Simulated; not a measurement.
# The vacancy V_O in MgO (Fm-3m) at charge +2, part 2 of 2

How does the lattice of MgO (Fm-3m) respond to V_O at charge +2, and which states lie at the filling edge? The model is a cell of 54 host atoms with 1 O taken out.

Plane-wave PAW DFT, r2SCAN; relaxation and single points of a defect supercell at fixed charge in a uniform background.

So far: The starting structure; Relaxation, r2SCAN.

## Step 3: Single point

Level of this step: plane-wave PAW DFT, r2SCAN; single point of a charged defect supercell on the structure relaxed with r2SCAN.

The relaxed structure is kept and the sampling changed to a 2×2×2 shifted mesh. This run also reports how far each state near the gap is spread.

The sampling is now a 2×2×2 shifted mesh.

The input, qp2.point/input.yaml:

```yaml
crystal:
  checkpoint: "../qp2.relax.run"
  host: checkpoint
total_charge: 2
basis:
  ecutwfc: 500
  xc_grid: 2
hamiltonian:
  xc: r2scan
kpoints:
  mp_grid: { grid: [2, 2, 2], shift: [0.5, 0.5, 0.5] }
scf:
  occupations: { method: fermi_dirac, width: 0.01 }
  max_iter: 60
output:
  forces: true
  eigenvalues: true
  charged_corrections:
    epsilon: 3.23
    static_epsilon: 10.09
    defect_position: [0.5, 0.5, 0.5]
  eigenstates: { localisation: true }
  populations: true
  band_densities: [{ bands: [v1, v1] }, { bands: [c1, c1] }]
  write_density: true
  write_potential: true
  volumetric_format: npy
  elf: true
checkpoint:
  read: "../qp2.relax.run"
  write: "../qp2.point.run"
  compress: false
  write_wavefunctions: false
  write_every: 100000
```

Command:

```console
dft run input.yaml --threads 4 --pin off --max-ram 7536MiB --backend cpu --events-out ev --progress --plain --runs-dir out
```

Numbers of over 12 decimals in the logs are rounded to 6 here.

The log of the run:

```text
[...]
crystal.checkpoint: the structure is that of <dir>, a `relax` run, at its step 5: its result, under r2scan at a charge of 2 e; 53 atoms read, 0 with a starting moment; crystal.structure_sha256 for this input is
[...]
Crystal: 53 atoms, lattice volume = 501.666 Å³
Basis set: ecut = 500 eV, 12675 PW (Γ), exchange–correlation on 144×144×144 points (8 copies of the dense FFT grid, shifted against one another)
Bands: 265, of which v1, the nominal top of the filled ones, is band 212 counted from 1 (211 counted from 0)
Symmetry: 1 space group operations
[...]
k-points: 4 of 8 (time reversal used)
[...]
SCF iter   6: F=-66902.600474 eV  HF=-66902.600474 eV  |F-HF|=2.09e-8  |Δ(HF+E_count)|=   7.39e-7  Δρ=5.07e-6  dr2=8.11e-8  dr2_τ=1.34e-8  ethr=2.36e-11  ⟨swp⟩=10.0  Hψ=7367  notcnv=0
SCF 1 converged in 6 iterations: F = -66902.600474 eV  dr2 = 8.11e-8
[...]
SCF converged after 6 iterations
Free energy (F): -66902.600474 eV
[...]
Internal energy: -66902.600474 eV  (E = F + TS)
E sigma→0 (E₀):  -66902.600474 eV
Fermi energy:    9.112354 eV
[...]
--- Forces (eV/Å), atoms counted from 1 ---
  atom   1  Mg     0.00112189    -0.00097648     0.00072620
  atom   2  O     -0.00054418    -0.00296273    -0.00096770
  [... 13 atoms left out ...]
  atom  16  O      0.00154458    -0.00077711     0.00056873
  [... 11 atoms left out ...]
  atom  28  Mg    -0.00726334    -0.00582390     0.03624639
  [... 2 atoms left out ...]
  atom  31  O     -0.00267100    -0.00105634     0.00208428
  atom  32  Mg    -0.00557551     0.03559217    -0.00611708
  atom  33  O      0.01329088    -0.01417591     0.01391911
  atom  34  Mg    -0.03761881     0.00672014     0.00588240
  [... 9 atoms left out ...]
  atom  44  Mg     0.03588116    -0.00655896    -0.00664418
  atom  45  O     -0.01414741     0.01369203     0.01325760
  atom  46  Mg     0.00601364    -0.03604020     0.00613874
  [... 3 atoms left out ...]
  atom  50  Mg     0.00710659     0.00623070    -0.03603101
  [... 3 atoms left out ...]
  max |Σ_I F_I| component: 2.96e-2 eV/Å
--- Charged-cell corrections in eV (Makov–Payne, q = +2.000 e, ε = 3.230 of the electrons, 10.090 with the ions) ---
[...]
E_corr1          = +3.241013  (monopole, q²α_M/2εL)
  F Makov-Payne    = n/a  (the rows are of the electrons' constant alone; dft place-levels tells what screens the charge)
[...]
--- Band table (eV) ---
[...]
[... further k-points left out ...]
--- Löwdin populations: 53 sites ---
  site symbol       q [e]
     0     Mg      8.4213
     1      O      7.4080
  [... 13 atoms left out ...]
    15      O      7.3943
  [... 11 atoms left out ...]
    27     Mg      8.4492
  [... 2 atoms left out ...]
    30      O      7.3942
    31     Mg      8.4492
    32      O      7.3940
    33     Mg      8.4492
  [... 9 atoms left out ...]
    43     Mg      8.4493
    44      O      7.3940
    45     Mg      8.4492
  [... 3 atoms left out ...]
    49     Mg      8.4492
  [... 3 atoms left out ...]
  spilling = 0.008630 (of n_electrons = 424.000000)
--- Band densities, each state counted as filled ---
  window                                       electrons  max residual (eV)  cut levels
  bands: [v1, v1]                               2.000000             2.7e-9           1
  bands: [c1, c1]                               2.000000             1.2e-4           0
```

It took 99 s on 4 threads of Arm Neoverse N1, shared host; peak memory 3.4 GiB.

Under r2SCAN at a 2×2×2 shifted mesh the largest force component on this structure is 0.04 eV/Å.

From eigenstates.tsv, first k-point; energies on the run's zero. The participation number counts the atoms that a state is spread over, of 53; bands count from 0.

```tsv
spin	band	energy (eV)	occupation	participation	largest share on	share
both	206	7.167	2.00	23.0	O2	0.08
both	207	7.183	2.00	23.2	O2	0.09
both	208	7.306	2.00	24.7	O8	0.07
both	209	7.306	2.00	24.7	O20	0.07
both	210	7.574	2.00	26.2	O47	0.06
both	211	7.574	2.00	26.2	O35	0.06
both	212	10.643	0.00	13.4	Mg28	0.11
both	213	14.152	0.00	51.4	Mg28	0.02
both	214	15.284	0.00	32.6	Mg32	0.05
both	215	15.584	0.00	16.6	Mg34	0.11
both	216	15.586	0.00	16.6	Mg32	0.12
```

Under r2SCAN at the first k-point of a 2×2×2 shifted mesh, the highest filled state is spread over 26 of 53 atoms, and the lowest empty one, 3.07 eV above it, is spread over 13 of 53 atoms.

Valence electrons by atom (Löwdin), nearest atoms first, with the excess over far atoms of the same element, which can also hold differences between inequivalent host sites (the log counts sites from 0):

```tsv
atom	distance from the centre (Å)	electrons	excess
Mg50	2.28	8.449	0.015
Mg34	2.28	8.449	0.015
Mg32	2.29	8.449	0.015
Mg46	2.29	8.449	0.015
Mg44	2.29	8.449	0.015
Mg28	2.29	8.449	0.015
O33	2.91	7.394	-0.020
O31	2.91	7.394	-0.020
```

Smooth density of the highest filled band in the ac plane at fractional y = 0.500, through the centre, with atoms of O within 0.45 Å of it.

Values in Å⁻³, 13 rows by 16 columns, each cell a mean:
```
0.000 0.002 0.002 0.001 0.000 0.000 0.002 0.002 0.000 0.000 0.000 0.003 0.006 0.003 0.000 0.000
0.001 0.007 0.024 0.014 0.001 0.000 0.006 0.022 0.007 0.001 0.000 0.003 0.030 0.041 0.006 0.000
0.000 0.003 0.025 0.028 0.005 0.000 0.001 0.010 0.026 0.012 0.001 0.001 0.008 0.046 0.031 0.003
0.000 0.000 0.002 0.004 0.003 0.001 0.000 0.000 0.002 0.004 0.001 0.000 0.000 0.003 0.007 0.003
0.000 0.001 0.001 0.000 0.000 0.000 0.000 0.000 0.000 0.000 0.000 0.001 0.002 0.001 0.000 0.000
0.000 0.006 0.019 0.004 0.000 0.000 0.000 0.000 0.000 0.000 0.000 0.002 0.015 0.012 0.001 0.000
0.000 0.001 0.018 0.022 0.002 0.000 0.000 0.000 0.000 0.000 0.000 0.000 0.007 0.029 0.007 0.000
0.000 0.000 0.003 0.011 0.004 0.000 0.000 0.000 0.000 0.000 0.000 0.000 0.001 0.008 0.009 0.001
0.000 0.001 0.000 0.001 0.001 0.000 0.001 0.000 0.000 0.000 0.000 0.001 0.001 0.000 0.001 0.000
0.002 0.010 0.012 0.002 0.000 0.001 0.004 0.008 0.001 0.000 0.000 0.002 0.008 0.007 0.001 0.000
0.001 0.013 0.059 0.032 0.003 0.000 0.004 0.024 0.024 0.006 0.000 0.002 0.020 0.040 0.011 0.001
0.000 0.001 0.013 0.032 0.008 0.001 0.000 0.001 0.010 0.009 0.001 0.000 0.004 0.014 0.009 0.001
0.000 0.000 0.001 0.002 0.002 0.001 0.000 0.000 0.000 0.001 0.000 0.000 0.000 0.001 0.001 0.000
```
Columns run along a (8.9 Å), rows up along c (8.9 Å). Atoms in or near the plane, at fractional coordinates: O at (0.17, 0.17), O at (0.17, 0.50), O at (0.17, 0.83), O at (0.50, 0.17), O at (0.50, 0.83), O at (0.83, 0.17), O at (0.83, 0.50), O at (0.83, 0.83).

Smooth density of the lowest empty band in the ac plane at fractional y = 0.500, through the centre, with atoms of O within 0.45 Å of it.

Ten steps, logarithmic in the rise over the least value, from '_' (0.00 Å⁻³) to '@' (0.16 Å⁻³), each cell a mean:
```
::----::__________..::----::::..______________..::
::--====::__________::====--::..________________..
..--++**==__________..==**++--..______..::..______
__..==******--______::++##**--..______..::::..____
______::##%%**..____..**%%##--__________::::::____
______..++##++....::::--**##==..__________....____
________..::::::==++++==::::::..__________________
____________::==****####**==::____________________
..__________--++##%%%%%%%%##**--..________........
::::....::..--++##%%@@@@@@%%##**--..::::..::::....
::--====**++::++##%%@@@@@@@@%%##++::--**======--::
::--++####%%++--**%%@@@@@@@@@@%%##==--##%%##**==--
::--==**++##**::++##%%@@@@@@@@@@##**::++%%**++==--
::::::--::--==..--**##%%@@@@@@@@%%**==..==--::--::
..........__..__..--**##%%%%@@%%%%**==..__..____..
__________________..--++**##%%####**==..__________
______________________..--++****++==..____________
____________________::++++::--==--..::++==::______
____..::::__________..**%%##::....__==##%%==______
____..::::::________..==####==..____::**%%**--..__
______..::::______..::==##**::..______::--##**--::
..______....______..::--++++--__________..==++==--
::..______________....::------..__________::------
::::....__________..::::::::::..__________..::::::
```
Columns run along a (8.9 Å), rows up along c (8.9 Å). Atoms in or near the plane, at fractional coordinates: O at (0.17, 0.17), O at (0.17, 0.50), O at (0.17, 0.83), O at (0.50, 0.17), O at (0.50, 0.83), O at (0.83, 0.17), O at (0.83, 0.50), O at (0.83, 0.83).

ELF in the ac plane at fractional y = 0.500, through the centre, with atoms of O within 0.45 Å of it. It is the smooth field of the valence electrons, not physical close to the nuclei.

Ten even steps from '0' (0.04) to '9' (0.82), each cell a mean:
```
1455300003553100025652000
2799851016998620058998410
2799996116999972059989840
1698589414985796138956982
0389679721796798315986995
1048999830389999401699996
0003689851148997300147884
0010135541014553100101331
1466310111001110025642000
2799962000000000158997300
2799897410000000379989840
1698489731000000269956972
0379779851000000147987994
0038999841000000003699995
0002688620000000000147874
0010123200233100233101321
1466300003687510367752000
3799961016999850269998400
3899996116998983159989840
1697489414985696138956982
0389689721698798315987994
0048999720269998401699995
0003688620015786200147874
0000123200000122001101221
```
Columns run along a (8.9 Å), rows up along c (8.9 Å). Atoms in or near the plane, at fractional coordinates: O at (0.17, 0.17), O at (0.17, 0.50), O at (0.17, 0.83), O at (0.50, 0.17), O at (0.50, 0.83), O at (0.83, 0.17), O at (0.83, 0.50), O at (0.83, 0.83).

From the caveats of place-levels on the r2SCAN run of this state at a 2×2×2 shifted mesh, each cut to its opening words:

- charge +2: its alignment with the host at atomic sites is doubtful: the cell is too small to show whether the defect's potential has decayed: take a larger one

## Step 4: Results

| Quantity | Value |
| --- | --- |
| charge | +2 |
| total moment | none, the run has no spin polarisation |
| energy gained in the first finished relaxation of this state as set up | 3.23 eV, from the randomly displaced start |
| largest displacement from the ideal sites | 0.19 Å |
| atoms nearest to the centre | Mg 2.28, Mg 2.28, Mg 2.29, Mg 2.29, Mg 2.29, Mg 2.29 Å |
| correction by place-levels, image charge and alignment (r2SCAN) | 0.70 eV |
| highest filled state at the first k-point | spread over 26 of 53 atoms |
| lowest empty state at the first k-point | 3.07 eV above it, spread over 13 of 53 atoms |

**Reading.** At charge +2 the cell relaxes by 3.23 eV from its start (a figure that depends in part on that start) in its first finished relaxation; after the last one (r2SCAN) atoms stand up to 0.19 Å from the ideal sites; at the first k-point the highest filled state is spread over 26 of 53 atoms and the lowest empty one lies 3.07 eV above it. place-levels (r2SCAN) holds charge +2 at 0 μB, and puts (+2/+1) at 1.61 eV above the valence top, with a gap of 5.68 eV. The energy fell by 3.229 eV from the randomly displaced start; against the sites as typed, Mg44 ends farthest off, by 0.19 Å, once the mean shift is taken out. Against a neutral run at the same places, place-levels reads the difference in charge as narrow (0.70 Å where it is widest against the cell, wide from 1.26 Å); the carrier so read can be that of either run. Limits: the images are only 8.9 Å apart; r2SCAN makes the gap too small and tends to spread out bound carriers.

[Logs are printed without paths, hosts, clocks, repeated set-up lines and the standing remarks that a program may print on its own settings, such as how far it seeks lower states.]

[Hosts, paths, dates, database ids (printed as entryN), source tags and the programs' standing remarks are cut or masked in the printed files.]

[A defect's name tells the site on which it was built; relaxed atoms can leave that site.]

[For some hosts the program warned that the k-mesh of the response run may be too coarse for force constants and the static dielectric constant; such warnings are not shown here.]
